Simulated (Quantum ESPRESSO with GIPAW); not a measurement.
# Solid-state NMR of Cu2O (Cuprite) by GIPAW

Aim: the magnetic shielding of every site in Cu2O (Cuprite).

Method: DFT, PBEsol, plane-wave PAW (pslibrary 1.0.0 recipes), scalar-relativistic, GIPAW; a patched development version of the program, in Quantum ESPRESSO with GIPAW 8.0dev (patched build).

The database entry behind the starting cell differs from later determinations by our own check (0.1 to 0.3 % short, probably kX units), so it need not match the best structure at ambient conditions.

## Step 1: Set-up

The structure is cubic, space group Pn-3m (No. 224). The conventional cell has a = 4.260 Å, b = 4.260 Å, c = 4.260 Å, α = 90.00°, β = 90.00°, γ = 90.00°. Cu has 2 O at 1.84 Å nearest. Nearest to O lie 4 Cu at 1.84 Å. Farther neighbours and most contacts between anions are not listed.

Structure file:

```cif
data_structure
_symmetry_space_group_name_H-M 'Pn-3m:1'
_symmetry_Int_Tables_number 224
_cell_length_a 4.2600
_cell_length_b 4.2600
_cell_length_c 4.2600
_cell_angle_alpha 90.000
_cell_angle_beta 90.000
_cell_angle_gamma 90.000
_cell_volume 77.31
loop_
_atom_site_label
_atom_site_type_symbol
_atom_site_symmetry_multiplicity
_atom_site_Wyckoff_symbol
_atom_site_fract_x
_atom_site_fract_y
_atom_site_fract_z
_atom_site_occupancy
Cu1 Cu 4 b 0.75000 0.25000 0.75000 1
O1 O 2 a 0.50000 0.50000 0.50000 1
```

The cell is an entry of the Crystallography Open Database; it need not be the form that is stable at ambient conditions.

## Step 2: Ground state

GIPAW is a response on top of the ground state, so the wavefunctions come first. Their errors pass straight into the induced current, hence the tight threshold. No empty states are asked for: the response is solved without them. The mesh has a spacing of 0.15 Å⁻¹ at most. The PAW files were made with ld1.x from the pslibrary 1.0.0 recipes, with GIPAW reconstruction switched on.

scf.in reads:

```
&control
  calculation = 'scf'
  prefix = 'x'
  outdir = './tmp/'
  pseudo_dir = './'
/
&system
  ibrav = 0
  nat = 6
  ntyp = 2
  ecutwfc = 55
  ecutrho = 330
  nbnd = 28
/
&electrons
  conv_thr = 1.0d-10
  mixing_beta = 0.7
  electron_maxstep = 100
/
ATOMIC_SPECIES
  Cu 63.546 Cu.pbesol-dn-kjpaw_psl.1.0.0-gipaw.UPF
  O 15.999 O.pbesol-n-kjpaw_psl.1.0.0-gipaw.UPF
CELL_PARAMETERS angstrom
  4.26000000 0.00000000 0.00000000
  0.00000000 4.26000000 0.00000000
  0.00000000 0.00000000 4.26000000
ATOMIC_POSITIONS crystal
  Cu 0.75000000 0.25000000 0.75000000
  Cu 0.75000000 0.75000000 0.25000000
  Cu 0.25000000 0.75000000 0.75000000
  Cu 0.25000000 0.25000000 0.25000000
  O 0.50000000 0.50000000 0.50000000
  O 0.00000000 0.00000000 0.00000000
K_POINTS automatic
  10 10 10 0 0 0
```

Command:

```bash
mpirun -np 4 pw.x -nk 4 -in scf.in > scf.out
```

Log:

```text
using ibrav=0 with symmetry is DISCOURAGED, use correct ibrav instead

     bravais-lattice index     =            0
     lattice parameter (alat)  =       8.0502  a.u.
     unit-cell volume          =     521.7055 (a.u.)^3
     number of atoms/cell      =            6
     number of atomic types    =            2
     number of electrons       =        56.00
     number of Kohn-Sham states=           28
     kinetic-energy cutoff     =      55.0000  Ry
     charge density cutoff     =     330.0000  Ry
     scf convergence threshold =      1.0E-10
     mixing beta               =       0.7000
     number of iterations used =            8  plain     mixing
     Exchange-correlation= SLA-PW-PSX-PSC
                           (   1   4  10   8   0   0   0)
[...]
Cu               11.00    63.54600     Cu( 1.00)
     O                 6.00    15.99900     O ( 1.00)

     48 Sym. Ops., with inversion, found (24 have fractional translation)
[...]
number of k points=    56
[...]
Dense  grid:    52635 G-vectors     FFT dimensions: (  48,  48,  48)

     Smooth grid:    28671 G-vectors     FFT dimensions: (  40,  40,  40)

     Initial potential from superposition of free atoms

     starting charge      55.9992, renormalised to      56.0000
     Starting wfcs are   44 randomized atomic wfcs

     Self-consistent Calculation

     iteration #  1     ecut=    55.00 Ry     beta= 0.70
     Davidson diagonalization with overlap
     ethr =  1.00E-02,  avg # of iterations =  1.2

     total energy              =    -923.45079007 Ry
     estimated scf accuracy    <       0.65101756 Ry

     iteration #  2     ecut=    55.00 Ry     beta= 0.70
     Davidson diagonalization with overlap
     ethr =  1.16E-03,  avg # of iterations =  6.1

     total energy              =    -923.59327344 Ry
     estimated scf accuracy    <       1.63035408 Ry

     iteration #  3     ecut=    55.00 Ry     beta= 0.70
     Davidson diagonalization with overlap
     ethr =  1.16E-03,  avg # of iterations =  5.1

     total energy              =    -923.86145901 Ry
     estimated scf accuracy    <       0.03454659 Ry

[...]
total energy              =    -923.87693403 Ry
[...]
iteration # 23     ecut=    55.00 Ry     beta= 0.70
     Davidson diagonalization with overlap
     ethr =  2.11E-12,  avg # of iterations =  5.4

     total energy              =    -923.87693403 Ry
     estimated scf accuracy    <          2.4E-10 Ry

     iteration # 24     ecut=    55.00 Ry     beta= 0.70
     Davidson diagonalization with overlap
     ethr =  4.23E-13,  avg # of iterations =  4.0

     The search for the lowest empty level did not converge at 3 k points, so a gap is not shown: raise nbnd to see it

     End of self-consistent calculation
     [one-electron energies left out]

!    total energy              =    -923.87693403 Ry
     total all-electron energy =    -13529.117881 Ry
     estimated scf accuracy    <          2.6E-11 Ry

     The total energy is the sum of the following terms:
     one-electron contribution =    -196.54833254 Ry
     hartree contribution      =     166.92980506 Ry
     xc contribution           =    -191.05444450 Ry
     ewald contribution        =    -334.50075930 Ry
     one-center paw contrib.   =    -368.70320276 Ry

     convergence has been achieved in  24 iterations
[...]
JOB DONE.
```

Elapsed: 1.8 min, on 4 MPI ranks of Arm Neoverse V1, shared host; peak memory 0.67 GiB.

It converged in 24 cycles to an estimated accuracy of 3e-11 Ry, on 56 irreducible k-points.

## Step 3: GIPAW: job nmr

A uniform field breaks periodicity, so gipaw.x applies it as a wave of small q and takes the limit. It solves for the first-order states, builds the induced current and gets the field at each nucleus by Biot–Savart; the PAW spheres add what the smooth waves miss near the nuclei. pawproj makes the reconstruction use the PAW data sets' own projectors.

nmr.in reads:

```
&inputgipaw
  job = 'nmr'
  prefix = 'x'
  tmp_dir = './tmp/'
  restart_mode = 'from_scratch'
  verbosity = 'low'
  q_gipaw = 0.01
  spline_ps = .true.
  conv_threshold = 1.0d-11
  use_nmr_macroscopic_shape = .false.
  pawproj(1) = .true.
  pawproj(2) = .true.
/
```

Command:

```bash
mpirun -np 4 gipaw.x -in nmr.in > nmr.out
```

Log:

```text
[banner, memory and clock lines left out]
[a note of our patched build left out]

     Parallelizing q-star over 1 images

     IMPORTANT: XC functional enforced from input :
     Exchange-correlation= PBESOL
                           (   1   4  10   8   0   0   0)
     Any further DFT definition will be discarded
     Please, verify this is what you really want

[...]
alpha_pv=     40.3003 eV

     spline_ps is .false., expect some extrapolation errors

     q-space interpolation up to    66.00 Rydberg

     GIPAW job: nmr
     NMR macroscopic correction: no
[...]
Computing the magnetic susceptibility     isolve=0    ethr=  0.1000E-10
     Starting from scratch
     k-point #    1 of    56      pool #  1    cpu time:       1.1
[...]
End of magnetic susceptibility calculation

     f-sum rule (1st term):
           -31.8661          0.0000          0.0000
             0.0000        -31.8661          0.0000
             0.0000          0.0000        -31.8661

     f-sum rule (2nd term):
            -0.3896          0.0000          0.0000
             0.0000         -0.3896          0.0000
             0.0000          0.0000         -0.3896

     f-sum rule (should be   -32.2517):
           -32.2557          0.0000          0.0000
             0.0000        -32.2557          0.0000
             0.0000          0.0000        -32.2557

[... susceptibilities left out ...]
     Contributions to the NMR chemical shifts: -------------------------------

     Macroscopic shape contribution in ppm:                    0.00
             0.0000          0.0000          0.0000
             0.0000          0.0000          0.0000
             0.0000          0.0000          0.0000

     Core contribution in ppm:

     Atom  1  Cu  pos: (  0.750000  0.250000  0.750000)  core sigma:        2187.60
     Atom  2  Cu  pos: (  0.750000  0.750000  0.250000)  core sigma:        2187.60
     Atom  3  Cu  pos: (  0.250000  0.750000  0.750000)  core sigma:        2187.60
     Atom  4  Cu  pos: (  0.250000  0.250000  0.250000)  core sigma:        2187.60
     Atom  5  O   pos: (  0.500000  0.500000  0.500000)  core sigma:         270.50
     Atom  6  O   pos: (  0.000000  0.000000  0.000000)  core sigma:         270.50

     Bare contribution in ppm:

     Atom  1  Cu  pos: (  0.750000  0.250000  0.750000)  bare sigma:         -35.38
[...]
Atom  2  Cu  pos: (  0.750000  0.750000  0.250000)  bare sigma:         -35.38
[...]
Atom  3  Cu  pos: (  0.250000  0.750000  0.750000)  bare sigma:         -35.38
[...]
Atom  4  Cu  pos: (  0.250000  0.250000  0.250000)  bare sigma:         -35.38
[...]
Atom  5  O   pos: (  0.500000  0.500000  0.500000)  bare sigma:         108.73
[...]
Atom  6  O   pos: (  0.000000  0.000000  0.000000)  bare sigma:         108.73
[...]
Diamagnetic contribution in ppm:

     Atom  1  Cu  pos: (  0.750000  0.250000  0.750000)  dia sigma:         187.38
[...]
Atom  2  Cu  pos: (  0.750000  0.750000  0.250000)  dia sigma:         187.38
[...]
Atom  3  Cu  pos: (  0.250000  0.750000  0.750000)  dia sigma:         187.38
[...]
Atom  4  Cu  pos: (  0.250000  0.250000  0.250000)  dia sigma:         187.38
[...]
Atom  5  O   pos: (  0.500000  0.500000  0.500000)  dia sigma:          17.54
[...]
Atom  6  O   pos: (  0.000000  0.000000  0.000000)  dia sigma:          17.54
[...]
Paramagnetic contribution in ppm:

     Atom  1  Cu  pos: (  0.750000  0.250000  0.750000)  para sigma:         554.43
[...]
Atom  2  Cu  pos: (  0.750000  0.750000  0.250000)  para sigma:         554.43
[...]
Atom  3  Cu  pos: (  0.250000  0.750000  0.750000)  para sigma:         554.43
[...]
Atom  4  Cu  pos: (  0.250000  0.250000  0.250000)  para sigma:         554.43
[...]
Atom  5  O   pos: (  0.500000  0.500000  0.500000)  para sigma:          76.77
[...]
Atom  6  O   pos: (  0.000000  0.000000  0.000000)  para sigma:          76.77
[...]
Paramagnetic US occ-occ contribution in ppm:

     Atom  1  Cu  pos: (  0.750000  0.250000  0.750000)  para_oo sigma:           2.32
[...]
Atom  2  Cu  pos: (  0.750000  0.750000  0.250000)  para_oo sigma:           2.32
[...]
Atom  3  Cu  pos: (  0.250000  0.750000  0.750000)  para_oo sigma:           2.32
[...]
Atom  4  Cu  pos: (  0.250000  0.250000  0.250000)  para_oo sigma:           2.32
[...]
Atom  5  O   pos: (  0.500000  0.500000  0.500000)  para_oo sigma:          -1.42
[...]
Atom  6  O   pos: (  0.000000  0.000000  0.000000)  para_oo sigma:          -1.42
[...]
Paramagnetic US L_R Q_R contribution in ppm:

     Atom  1  Cu  pos: (  0.750000  0.250000  0.750000)  para_lq sigma:       -3679.87
[...]
Atom  2  Cu  pos: (  0.750000  0.750000  0.250000)  para_lq sigma:       -3679.87
[...]
Atom  3  Cu  pos: (  0.250000  0.750000  0.750000)  para_lq sigma:       -3679.87
[...]
Atom  4  Cu  pos: (  0.250000  0.250000  0.250000)  para_lq sigma:       -3679.87
[...]
Atom  5  O   pos: (  0.500000  0.500000  0.500000)  para_lq sigma:         -72.79
[...]
Atom  6  O   pos: (  0.000000  0.000000  0.000000)  para_lq sigma:         -72.79
[...]
Total NMR chemical shifts in ppm: ---------------------------------------
     (adopting the Simpson convention for anisotropy and asymmetry)-----------

     Atom  1  Cu  pos: (  0.750000  0.250000  0.750000)  Total sigma:        -783.52
          -783.5239      -1058.0124       1058.0124
         -1058.0124       -783.5239      -1058.0124
          1058.0124      -1058.0124       -783.5239

     Cu      1    anisotropy:   3174.04    eta:    0.0000
[...]
Atom  2  Cu  pos: (  0.750000  0.750000  0.250000)  Total sigma:        -783.52
[... its tensor is left out ...]
     Atom  3  Cu  pos: (  0.250000  0.750000  0.750000)  Total sigma:        -783.52
[... its tensor is left out ...]
     Atom  4  Cu  pos: (  0.250000  0.250000  0.250000)  Total sigma:        -783.52
[... its tensor is left out ...]
     Atom  5  O   pos: (  0.500000  0.500000  0.500000)  Total sigma:         399.33
           399.3290         -0.0000          0.0000
             0.0000        399.3290          0.0000
             0.0000          0.0000        399.3290

     O       5    anisotropy:     -0.00    eta:    0.0000
[...]
Atom  6  O   pos: (  0.000000  0.000000  0.000000)  Total sigma:         399.33
[... its tensor is left out ...]
```

The job ended after 18 min (4 MPI ranks; peak memory 0.33 GiB).

The f-sum rule is met to 0.0040 of 32.3 (0.01 %). Converged shieldings require that this miss be small, but a small miss does not prove them.

From the symmetric part of each tensor, with principal values σ11 ≤ σ22 ≤ σ33: σ_iso is their mean, the span is σ33 − σ11 and the skew 3(σ_iso − σ22)/span. (gipaw.x prints an anisotropy in another convention.)

```
site  atom no.  atoms in cell  σ_iso (ppm)  span (ppm)  skew
  Cu         1              4         -784        3174  1.00
   O         5              2        399.3         0.0     -
```

The macroscopic shape term is switched off. For a spherical sample the valence susceptibility of this run would add about 10 ppm to every site, a rough estimate, since the susceptibility converges slowly and lacks part of the PAW terms. Differences within the crystal don't depend on it, but shieldings of different compounds can't be compared to better than a few ppm without it.

O sits on cubic site symmetry, where the tensor must be isotropic. An axis of order three or more runs through Cu, so two principal values coincide and the skew is ±1. In this run the largest span is that of Cu (site symmetry -3m), with principal values -1842, -1842 and 1332 ppm.

How the isotropic values are made up (ppm). The core part is that of the free atom's core; bare is the current of the smooth valence states; the last two are what the PAW spheres add to the diamagnetic and the paramagnetic current:

```
site    core   bare  reconstruction, dia  reconstruction, para
  Cu  2187.6  -35.4                187.4               -3123.1
   O   270.5  108.7                 17.5                   2.6
```

63Cu also has a quadrupolar coupling here. It is not given: on PAW files the efg job of this gipaw.x leaves out the augmentation charge of neighbouring atoms and can miss by tens of per cent.

## Step 4: Sites, surroundings and shifts

Covalently bonded atoms count as neighbours within 1.18 times the sum of their radii. Otherwise a cation's neighbours lie within 1.2 times its shortest bond (1.3 for large cations, each anion's radius taken off where they differ), and an anion's are the cations that count it.

```
site  atom no.  atoms in cell  surroundings  bonds (Å)  σ_iso (ppm)
  Cu         1              4          CuO2      1.845         -784
   O         5              2  bound to Cu4      1.845        399.3
```

## Step 5: Outcome

```
17O shielding without shape term  : 399.3 ppm
63Cu shielding without shape term : -784 ppm
```

17O has one site (bound to Cu4), with isotropic shielding 399.3 ppm (shape term left out). A shift needs a reference, δ = σ_ref − σ, fixed on measured compounds; for 17O of this kind at this level too few were at hand, or they scattered too widely about a line, so none is given. No sound run at another cutoff or mesh is at hand, so convergence rests on the f-sum rule and on experience with these files. This build of gipaw.x prints that it is not audited and that its numbers are no references by themselves. It also reports spline_ps as false although the input sets it; why was not traced.

[Banner, clock, file and message-heading lines were taken out of the pw.x and gipaw.x logs.]

[Logs are printed without paths, hosts, clocks, repeated set-up lines and the standing remarks that a program may print on its own settings, such as how far it seeks lower states.]

[Hosts, paths, dates, database ids (printed as entryN), source tags and the programs' standing remarks are cut or masked in the printed files.]

[Where no reference line passes its bar on scatter, no shift is given, so a measured shift of this compound may stand uncompared.]
